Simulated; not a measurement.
## Collinear magnetic orders of SrTiO3 (Tausonite)

Wanted: the moments of SrTiO3 (Tausonite) and the energy of each order that was tried.

Calculated with an electronic-structure code; PBEsol with U = 3 eV on Ti d; plane-wave spin-polarised DFT, collinear, default PAW files, self-consistent single point.

## (1) The starting structure

The structure is cubic, space group Pm-3m (No. 221). The conventional cell has a = 3.905 Å, b = 3.905 Å, c = 3.905 Å, α = 90.00°, β = 90.00°, γ = 90.00°. Nearest to Sr lie 12 O at 2.76 Å. Nearest to Ti lie 6 O at 1.95 Å. O has 2 Ti at 1.95 Å and 4 Sr at 2.76 Å nearest. Farther neighbours and most contacts between anions are not listed.

Coordinates:

```cif
data_structure
_symmetry_space_group_name_H-M 'P 1'
_symmetry_Int_Tables_number 1
_cell_length_a 3.9053
_cell_length_b 3.9053
_cell_length_c 3.9053
_cell_angle_alpha 90.000
_cell_angle_beta 90.000
_cell_angle_gamma 90.000
_cell_volume 59.56
loop_
_atom_site_label
_atom_site_type_symbol
_atom_site_fract_x
_atom_site_fract_y
_atom_site_fract_z
_atom_site_occupancy
Sr1 Sr 0.50000 0.50000 0.50000 1
Ti2 Ti 0.00000 0.00000 0.00000 1
O3 O 0.50000 0.00000 0.00000 1
O4 O 0.00000 0.50000 0.00000 1
O5 O 0.00000 0.00000 0.50000 1
```

## (2) Run 1 (ferro +)

The first start has every moment pointing the same way.

input.yaml

```yaml
crystal:
  lattice:
    - [3.90528, 0.0, 0.0]
    - [0.0, 3.90528, 0.0]
    - [0.0, 0.0, 3.90528]
  atoms:
    - { symbol: Sr, position: [0.5, 0.5, 0.5] }
    - { symbol: Ti, position: [0.0, 0.0, 0.0], spin: 1.0 }
    - { symbol: O, position: [0.5, 0.0, 0.0] }
    - { symbol: O, position: [0.0, 0.5, 0.0] }
    - { symbol: O, position: [0.0, 0.0, 0.5] }
magnetization:
  spin_polarized: true
kpoints:
  mp_grid: { grid: [6, 6, 6] }
hamiltonian:
  xc: pbesol
  hubbard: { sites: [{ species: Ti, l: d, u_eff: 3.0 }] }
scf:
  occupations: { method: fermi_dirac, width: 0.1 }
checkpoint:
  write: ground.run
  compress: false
  write_wavefunctions: false
  write_every: 100000
```

On the command line:

```console
dft run input.yaml --threads 8 --pin off --max-ram 15360MiB --backend cpu --events-out ev --progress --plain --runs-dir out
```

Numbers of over 12 decimals in the logs are rounded to 6 here.

The program printed:

```text
Sr: projections on atomic orbitals take those of the free atom [Ar 3d10] 4s2 4p6 5s2, of charge +0.00 (hamiltonian.pseudopotentials.projection_atoms); the dataset's partial waves leave at most 2.8e-6 of an orbital's norm unspanned inside its sphere
Ti: projections on atomic orbitals take those of the free atom [Ne] 3s2 3p6 3d2 4s2, of charge +0.00 (hamiltonian.pseudopotentials.projection_atoms); the dataset's partial waves leave at most 4.1e-7 of an orbital's norm unspanned inside its sphere
O: projections on atomic orbitals take those of the free atom [He] 2s2 2p4, of charge +0.00 (hamiltonian.pseudopotentials.projection_atoms); the dataset's partial waves leave at most 1.9e-8 of an orbital's norm unspanned inside its sphere
Engine: dft, aarch64-unknown-linux-gnu
Pseudopotentials: kind: paw
Pseudopotential: Sr, paw, valence charge 10, recommended cutoff 420 eV (normal), Sr.paw
Pseudopotential: Ti, paw, valence charge 12, recommended cutoff 420 eV (normal), Ti.paw
Pseudopotential: O, paw, valence charge 6, recommended cutoff 420 eV (normal), O.paw
Functional definition: PBEsol
  exchange = pbesol_x
  correlation = pbesol_c
Crystal: 5 atoms, lattice volume = 59.560 Å³
Basis set: ecut = 420 eV, 1189 PW (Γ)
Bands: 26, of which v1, the nominal top of the filled ones, is band 20 counted from 1 (19 counted from 0)
Symmetry: 48 space group operations
Space group: Pm-3m (ITA 221), of the structure as read, at distance tolerance 3.9e-5 Å
Magnetic group: BNS 221.92 (UNI 1594), of the structure as read, at distance tolerance 3.9e-5 Å
k-points: 20 of 216
Non-local potential: Sr, projectors of the file, l = 0: 3, l = 1: 2, l = 2: 2
Non-local potential: Ti, projectors of the file, l = 0: 3, l = 1: 2, l = 2: 3, l = 3: 1
Non-local potential: O, projectors of the file, l = 0: 2, l = 1: 2, l = 2: 1
PAW form: soft (Blöchl's): semilocal exchange-correlation on the pseudo side does not see the compensation charge
PAW frozen core: Sr, regenerated for the run's functional, and the local potential with it (the file was generated under x = pbe(κ = 0.804, μ = 0.219515), c = pbe(β = 0.066725))
PAW frozen core: Ti, regenerated for the run's functional, and the local potential with it (the file was generated under x = pbe(κ = 0.804, μ = 0.219515), c = pbe(β = 0.066725))
PAW frozen core: O, regenerated for the run's functional, and the local potential with it (the file was generated under x = pbe(κ = 0.804, μ = 0.219515), c = pbe(β = 0.066725))
PAW one-centre angular grid: Sr, 110 points (default); XC on 64 Gauss nodes
PAW one-centre angular grid: Ti, 590 points (default); XC on 64 Gauss nodes
PAW one-centre angular grid: O, 110 points (default); XC on 64 Gauss nodes
Initial density: superposition of atomic densities (chi_scale 0.1, normalization cell, long waves kept (reshape's long-wave potential 0.00 eV rms))
Starting moments: Σ|m| = 1 μB on 1 of 5 sites
Initial wavefunctions: pseudopotential atomic-orbital guess
Functional: x = pbesol(κ = 0.804, μ = 0.123457), c = pbesol(β = 0.046)
SCF iter   1: F=—  HF=-7654.711289 eV  |F-HF|=—  |Δ(HF+E_count)|=         —  Δρ=5.21e-2 (↑5.21e-2 ↓3.01e-2)  dr2=2.07e0  dr2_m=5.41e-1  M=0.000 μB ∫|m|=0.331 μB  β_m=0.30  ethr=3.10e-3  ⟨swp⟩=6.9  Hψ=5453  notcnv=0
preconditioner: auto → Resta (q_TF=auto, 2.553 Å⁻¹)  ε∞=4.8  [insulator: Δε(μ)=2.259 eV  Ē_g=13.502 eV  σ=0.100 eV  W_gap=1.00  n_scr=18 (ndim 8)  ℏωp=26.4 eV  f_vac=0.000  D(μ)=0.00/eV (n_scr^D=0)  ε∞_Penn≈4.8]
spin=Collinear: Resta preconditioning applied to the charge; magnetization (m = ρ↑ − ρ↓) channel mixes plain (no charge-response kernel on spin).
SCF iter   2: F=—  HF=-7654.568305 eV  |F-HF|=—  |Δ(HF+E_count)|=   1.43e-1  Δρ=3.43e-2 (↑3.43e-2 ↓2.45e-2)  dr2=8.63e-1  dr2_m=2.76e-1  M=0.000 μB ∫|m|=0.301 μB  β_m=0.30  ethr=3.10e-3  ⟨swp⟩=2.2  Hψ=1564  notcnv=0  defer=47
SCF iter   3: F=—  HF=-7654.484498 eV  |F-HF|=—  |Δ(HF+E_count)|=   8.38e-2  Δρ=2.00e-2 (↑1.53e-2 ↓2.00e-2)  dr2=1.12e-1  dr2_m=1.40e-1  M=0.000 μB ∫|m|=0.279 μB  β_m=0.30  ethr=2.16e-3  ⟨swp⟩=3.1  Hψ=2384  notcnv=0  defer=46
SCF iter   4: F=—  HF=-7654.521406 eV  |F-HF|=—  |Δ(HF+E_count)|=   3.69e-2  Δρ=1.32e-2 (↑1.23e-2 ↓1.32e-2)  dr2=2.43e-2  dr2_m=8.14e-2  M=0.000 μB ∫|m|=0.222 μB  β_m=0.30  ethr=2.79e-4  ⟨swp⟩=2.8  Hψ=1973  notcnv=0  defer=41
SCF iter   5: F=—  HF=-7654.550954 eV  |F-HF|=—  |Δ(HF+E_count)|=   2.95e-2  Δρ=1.11e-2 (↑7.67e-3 ↓1.11e-2)  dr2=1.50e-2  dr2_m=4.57e-2  M=0.000 μB ∫|m|=0.187 μB  β_m=0.30  ethr=6.07e-5  ⟨swp⟩=2.2  Hψ=1743  notcnv=0  defer=38
SCF iter   6: F=—  HF=-7654.564571 eV  |F-HF|=—  |Δ(HF+E_count)|=   1.36e-2  Δρ=7.53e-3 (↑7.53e-3 ↓6.75e-3)  dr2=8.82e-4  dr2_m=2.75e-2  M=0.000 μB ∫|m|=0.150 μB  β_m=0.30  ethr=3.76e-5  ⟨swp⟩=2.5  Hψ=2010  notcnv=0  defer=33
SCF iter   7: F=—  HF=-7654.573332 eV  |F-HF|=—  |Δ(HF+E_count)|=   8.76e-3  Δρ=5.79e-3 (↑5.10e-3 ↓5.79e-3)  dr2=4.18e-4  dr2_m=1.62e-2  M=0.000 μB ∫|m|=0.124 μB  β_m=0.30  ethr=2.21e-6  ⟨swp⟩=2.0  Hψ=2022  notcnv=0  defer=33
Mixer restart at iter 7: flushing history
spin-set hold released at iteration 7 (site moments contracting): the magnetisation degrees of freedom join the quasi-Newton model from the next iteration; the mixer history was flushed
SCF iter   8: F=—  HF=-7654.578344 eV  |F-HF|=—  |Δ(HF+E_count)|=   5.01e-3  Δρ=4.35e-3 (↑4.12e-3 ↓4.35e-3)  dr2=8.17e-5  dr2_m=9.79e-3  M=0.000 μB ∫|m|=0.102 μB  β_m=0.65  ethr=1.05e-6  ⟨swp⟩=2.0  Hψ=1489  notcnv=0  defer=31
SCF iter   9: F=—  HF=-7654.586409 eV  |F-HF|=—  |Δ(HF+E_count)|=   8.07e-3  Δρ=1.26e-3 (↑2.60e-4 ↓1.26e-3)  dr2=8.05e-4  dr2_m=2.55e-4  M=0.000 μB ∫|m|=0.021 μB  β_m=0.63  ethr=2.04e-7  ⟨swp⟩=3.0  Hψ=2093  notcnv=0  defer=31
SCF iter  10: F=—  HF=-7654.586385 eV  |F-HF|=—  |Δ(HF+E_count)|=   2.42e-5  Δρ=6.10e-4 (↑6.10e-4 ↓3.04e-4)  dr2=8.30e-5  dr2_m=1.07e-4  M=0.000 μB ∫|m|=0.013 μB  β_m=0.78  ethr=2.04e-7  ⟨swp⟩=2.4  Hψ=1886  notcnv=0  defer=31
SCF iter  11: F=—  HF=-7654.586440 eV  |F-HF|=—  |Δ(HF+E_count)|=   5.54e-5  Δρ=1.59e-4 (↑1.47e-4 ↓1.59e-4)  dr2=4.92e-6  dr2_m=1.15e-5  M=0.000 μB ∫|m|=0.004 μB  β_m=0.87  ethr=2.04e-7  ⟨swp⟩=1.6  Hψ=1313  notcnv=0  defer=31
SCF iter  12: F=—  HF=-7654.586447 eV  |F-HF|=—  |Δ(HF+E_count)|=   6.79e-6  Δρ=4.32e-5 (↑4.32e-5 ↓1.79e-5)  dr2=6.73e-7  dr2_m=3.32e-7  M=0.000 μB ∫|m|=0.001 μB  β_m=0.77  ethr=1.23e-8  ⟨swp⟩=2.0  Hψ=1788  notcnv=0  defer=31
iter 13 did not close the SCF: its close was put off for a magnetic moment that had not settled (scf_convergence_deferred on its scf_iter line)
SCF iter  13: F=-7654.586447 eV  HF=-7654.586447 eV  |F-HF|=1.70e-9  |Δ(HF+E_count)|=   4.12e-8  Δρ=4.05e-6 (↑4.05e-6 ↓3.03e-6)  dr2=7.15e-9  dr2_m=5.17e-9  M=-0.000 μB ∫|m|=0.000 μB  β_m=0.88  ethr=2.50e-10  ⟨swp⟩=1.7  Hψ=3068  notcnv=0
SCF iter  14: F=-7654.586447 eV  HF=-7654.586447 eV  |F-HF|=3.37e-11  |Δ(HF+E_count)|=   3.83e-9  Δρ=2.92e-7 (↑2.92e-7 ↓1.99e-7)  dr2=1.07e-11  dr2_m=2.94e-11  M=-0.000 μB ∫|m|=0.000 μB  ethr=1.79e-11  ⟨swp⟩=1.0  Hψ=3006  notcnv=0
SCF 1 converged in 14 iterations: F = -7654.586447 eV  dr2 = 1.07e-11
  greatest PAW one-centre occupation: 0.999 electrons in one spin orbital (limit 2), on the Ti atom at site 1 (counted from 0), in its partial waves of l = 0
WARN: the starting moments were not kept: the SCF closed with an absolute magnetisation of 3.4e-6 μB, where they sum to 1 μB in size (1 site). That is at most 0.1 of that sum. Measured as dr2_m measures the in/out step, that magnetisation stands 1.9e-12 eV from none, at or under the dr2_threshold of 1.0e-7 eV: it is no larger than a step whose dr2_m would equal this threshold. The system may hold no moment; this SCF  [...]
SCF converged after 14 iterations
Magnetization: -0.0000 μB (20.0000 up, 20.0000 down)
Absolute magnetization: 0.0000 μB (∫|ρ↑−ρ↓|, with the PAW one-centre terms)
Spin contamination: 0.0000 ħ² per cell (⟨S²⟩ above its minimum at these occupations)
Per-site moments (μB) at R_I (Å): [(3.022026879222769e-7, 1.139098), (-4.59249431396424e-7, 0.805464), (-1.788668717797166e-7, 0.805464), (-1.788668717748765e-7, 0.805464), (-1.7886687184811314e-7, 0.805464)]
Free energy (F): -7654.586447 eV
Harris-Foulkes:  -7654.586447 eV  (|F-HF|=3.37e-11)
Internal energy: -7654.586441 eV  (E = F + TS)
E sigma→0 (E₀):  -7654.586444 eV
Entropy (-TS):   -0.000006 eV (-0.001 meV/atom)
Fermi energy:    11.094164 eV
--- Per-component energies (eV) ---
  E_band       = -209.874743
  E_kinetic    = 1044.963816
  E_local      = -2376.351299  (includes V_loc(G=0)·N_el)
  E_nonlocal   = 350.353763
  E_hartree    = 825.997815
  E_xc         = -490.929811
  E_vxc        = -568.879162  (∫ρ·V_xc dr)
  E_hubbard    = 2.592890  (on-site DFT+U / exact-exchange correction)
  E_vhub       = 1.769424  (the Hubbard potential's part of the band-sum identity)
  E_paw        = -4120.505834  (= ΣΔE_a)
  E_vpaw       = -313.734394  (= ΣTr[D̂ρ^β])
  E_aug_tail   = 0.007563  (compensation charges beyond the density's cutoff)
  E_ewald      = -2891.094941
  E_core_change = 0.379595  (= ΣΔE_core)
  E_smearing   = -0.000006  (= −TS)
  E_closure    = 0.000000  (closes the sum)
  Σ components = -7654.586447   (vs F -7654.586447, Δ=0.00e0)
Occupation matrices written to <dir>
```

Elapsed: 1.6 s, on 8 threads of Arm Neoverse V2, shared host; peak memory 0.4 GiB.

The site moment vanishes on all atoms.

The run ends non-magnetic by the rule used here (no moment over 0.15 μB; the largest is 0.000).

## (3) Order 2, typed as antiferro q=(1/2,1/2,1/2) +−

Wavevectors q are in fractions of the reciprocal vectors of the first cell as typed.

Now an order with opposed moments, at the same cutoff and smearing.

The cell is doubled to 10 atoms to hold this order.

input.yaml, the sections that differ from step 2:

```yaml
crystal:
  lattice:
    - [7.81056, 0.0, 0.0]
    - [3.90528, 3.90528, 0.0]
    - [3.90528, 0.0, 3.90528]
  atoms:
    - { symbol: Sr, position: [0.75, 0.5, 0.5] }
    - { symbol: Sr, position: [0.25, 0.5, 0.5] }
    - { symbol: Ti, position: [0.0, 0.0, 0.0], spin: 1.0 }
    - { symbol: Ti, position: [0.5, 0.0, 0.0], spin: -1.0 }
    - { symbol: O, position: [0.25, 0.0, 0.0] }
    - { symbol: O, position: [0.75, 0.0, 0.0] }
    - { symbol: O, position: [0.75, 0.5, 0.0] }
    - { symbol: O, position: [0.25, 0.5, 0.0] }
    - { symbol: O, position: [0.75, 0.0, 0.5] }
    - { symbol: O, position: [0.25, 0.0, 0.5] }
kpoints:
  mp_grid: { grid: [3, 6, 6] }
# magnetization, hamiltonian, scf, checkpoint: as in step 2
```

The program printed:

```text
[...]
Crystal: 10 atoms, lattice volume = 119.121 Å³
Basis set: ecut = 420 eV, 2277 PW (Γ)
Bands: 51, of which v1, the nominal top of the filled ones, is band 40 counted from 1 (39 counted from 0)
[... 1 set-up line left out ...]
[...]
k-points: 10 of 108
[...]
Starting moments: Σ|m| = 2 μB on 2 of 10 sites
Starting magnetic order: antiferromagnet; a translation exchanges its spin sublattices: spin-degenerate at every k-point
[...]
SCF iter   1: F=—  HF=-15309.449184 eV  |F-HF|=—  |Δ(HF+E_count)|=         —  Δρ=4.17e-2 (↑4.17e-2 ↓4.17e-2)  dr2=4.14e0  dr2_m=1.00e0  M=0.000 μB ∫|m|=0.501 μB  β_m=0.30  ethr=3.10e-3  ⟨swp⟩=9.3  Hψ=2419  notcnv=0
[...]
SCF iter  14: F=-15309.173522 eV  HF=-15309.173522 eV  |F-HF|=1.06e-10  |Δ(HF+E_count)|=   1.47e-9  Δρ=1.67e-7 (↑1.67e-7 ↓1.67e-7)  dr2=1.46e-10  dr2_m=3.37e-12  M=0.000 μB ∫|m|=0.000 μB  ethr=1.10e-11  ⟨swp⟩=1.0  Hψ=1309  notcnv=0
SCF 1 converged in 14 iterations: F = -15309.173522 eV  dr2 = 1.46e-10
[...]
SCF converged after 14 iterations
Magnetization: 0.0000 μB (40.0000 up, 40.0000 down)
Absolute magnetization: 0.0000 μB (∫|ρ↑−ρ↓|, with the PAW one-centre terms)
[...]
Per-site moments (μB) at R_I (Å): [(1.1562711280663226e-17, 1.139098), (-1.1562707527740324e-17, 1.139098), (3.95773474762064e-8, 0.805464), (-3.957734747620642e-8, 0.805464), (-4.621602864734482e-18, 0.805464), (4.621596087515001e-18, 0.805464), (1.8928089595819056e-17, 0.805464), (-1.8928090909893722e-17, 0.805464), (-8.183053534366813e-18, 0.805464), (8.18305323202142e-18, 0.805464)]
Free energy (F): -15309.173522 eV
[...]
Internal energy: -15309.173511 eV  (E = F + TS)
E sigma→0 (E₀):  -15309.173517 eV
Entropy (-TS):   -0.000011 eV (-0.001 meV/atom)
Fermi energy:    11.094079 eV
[...]
--- Band table (eV; the first three rows and the last of 20) ---
  k-point 0 ↑: bands = [... 36 lower, 9.5830, 9.9803, 9.9803, 9.9803, 12.1572, 12.1572, 12.1572, 14.1626, ... 7 higher]
  k-point 1 ↑: bands = [... 36 lower, 9.4380, 9.6464, 9.6464, 9.9569, 12.1961, 12.6778, 12.6778, 14.1815, ... 7 higher]
  k-point 2 ↑: bands = [... 36 lower, 8.8915, 9.2599, 9.2599, 9.9118, 12.2770, 13.5539, 13.5539, 14.0725, ... 7 higher]
  k-point 9 ↓: bands = [... 36 lower, 8.9175, 8.9276, 9.0579, 9.5255, 13.0507, 13.6300, 13.6340, 13.6650, ... 7 higher]
Occupation matrices written to <dir>
```

Wall time 2.7 s (8 threads); peak memory 0.71 GiB.

The site moment vanishes on all atoms.

The run ends non-magnetic by the rule used here (no moment over 0.15 μB; the largest is 0.000), 0.0629 meV an atom below the first run in free energy.

## (4) Outcome

```yaml
lowest_state_found: non-magnetic
starts_that_kept_a_moment: 0 of 2
```

What this shows: None of the 2 starts keeps a moment, so these runs find no magnetism at this level; orders in larger cells may still exist. The runs' energies spread over 0.063 meV an atom.

**Limits.** Only the starts of this study were tried; further patterns, canted and longer-period orders are not in the ranking. The cell is a database entry; whether it is the phase that this substance takes at low temperature was not checked, so the results belong to this structure alone.

[Logs and program files are shortened in this print: banners, set-up blocks, solver, clock and traceback lines can be left out without a mark of their own.]

[Logs are printed without paths, hosts, clocks, repeated set-up lines and the standing remarks that a program may print on its own settings, such as how far it seeks lower states.]

[Hosts, paths, dates, database ids (printed as entryN), source tags and the programs' standing remarks are cut or masked in the printed files.]

[Where a cell is said to come from a database of computed structures, the database is the Materials Project.]
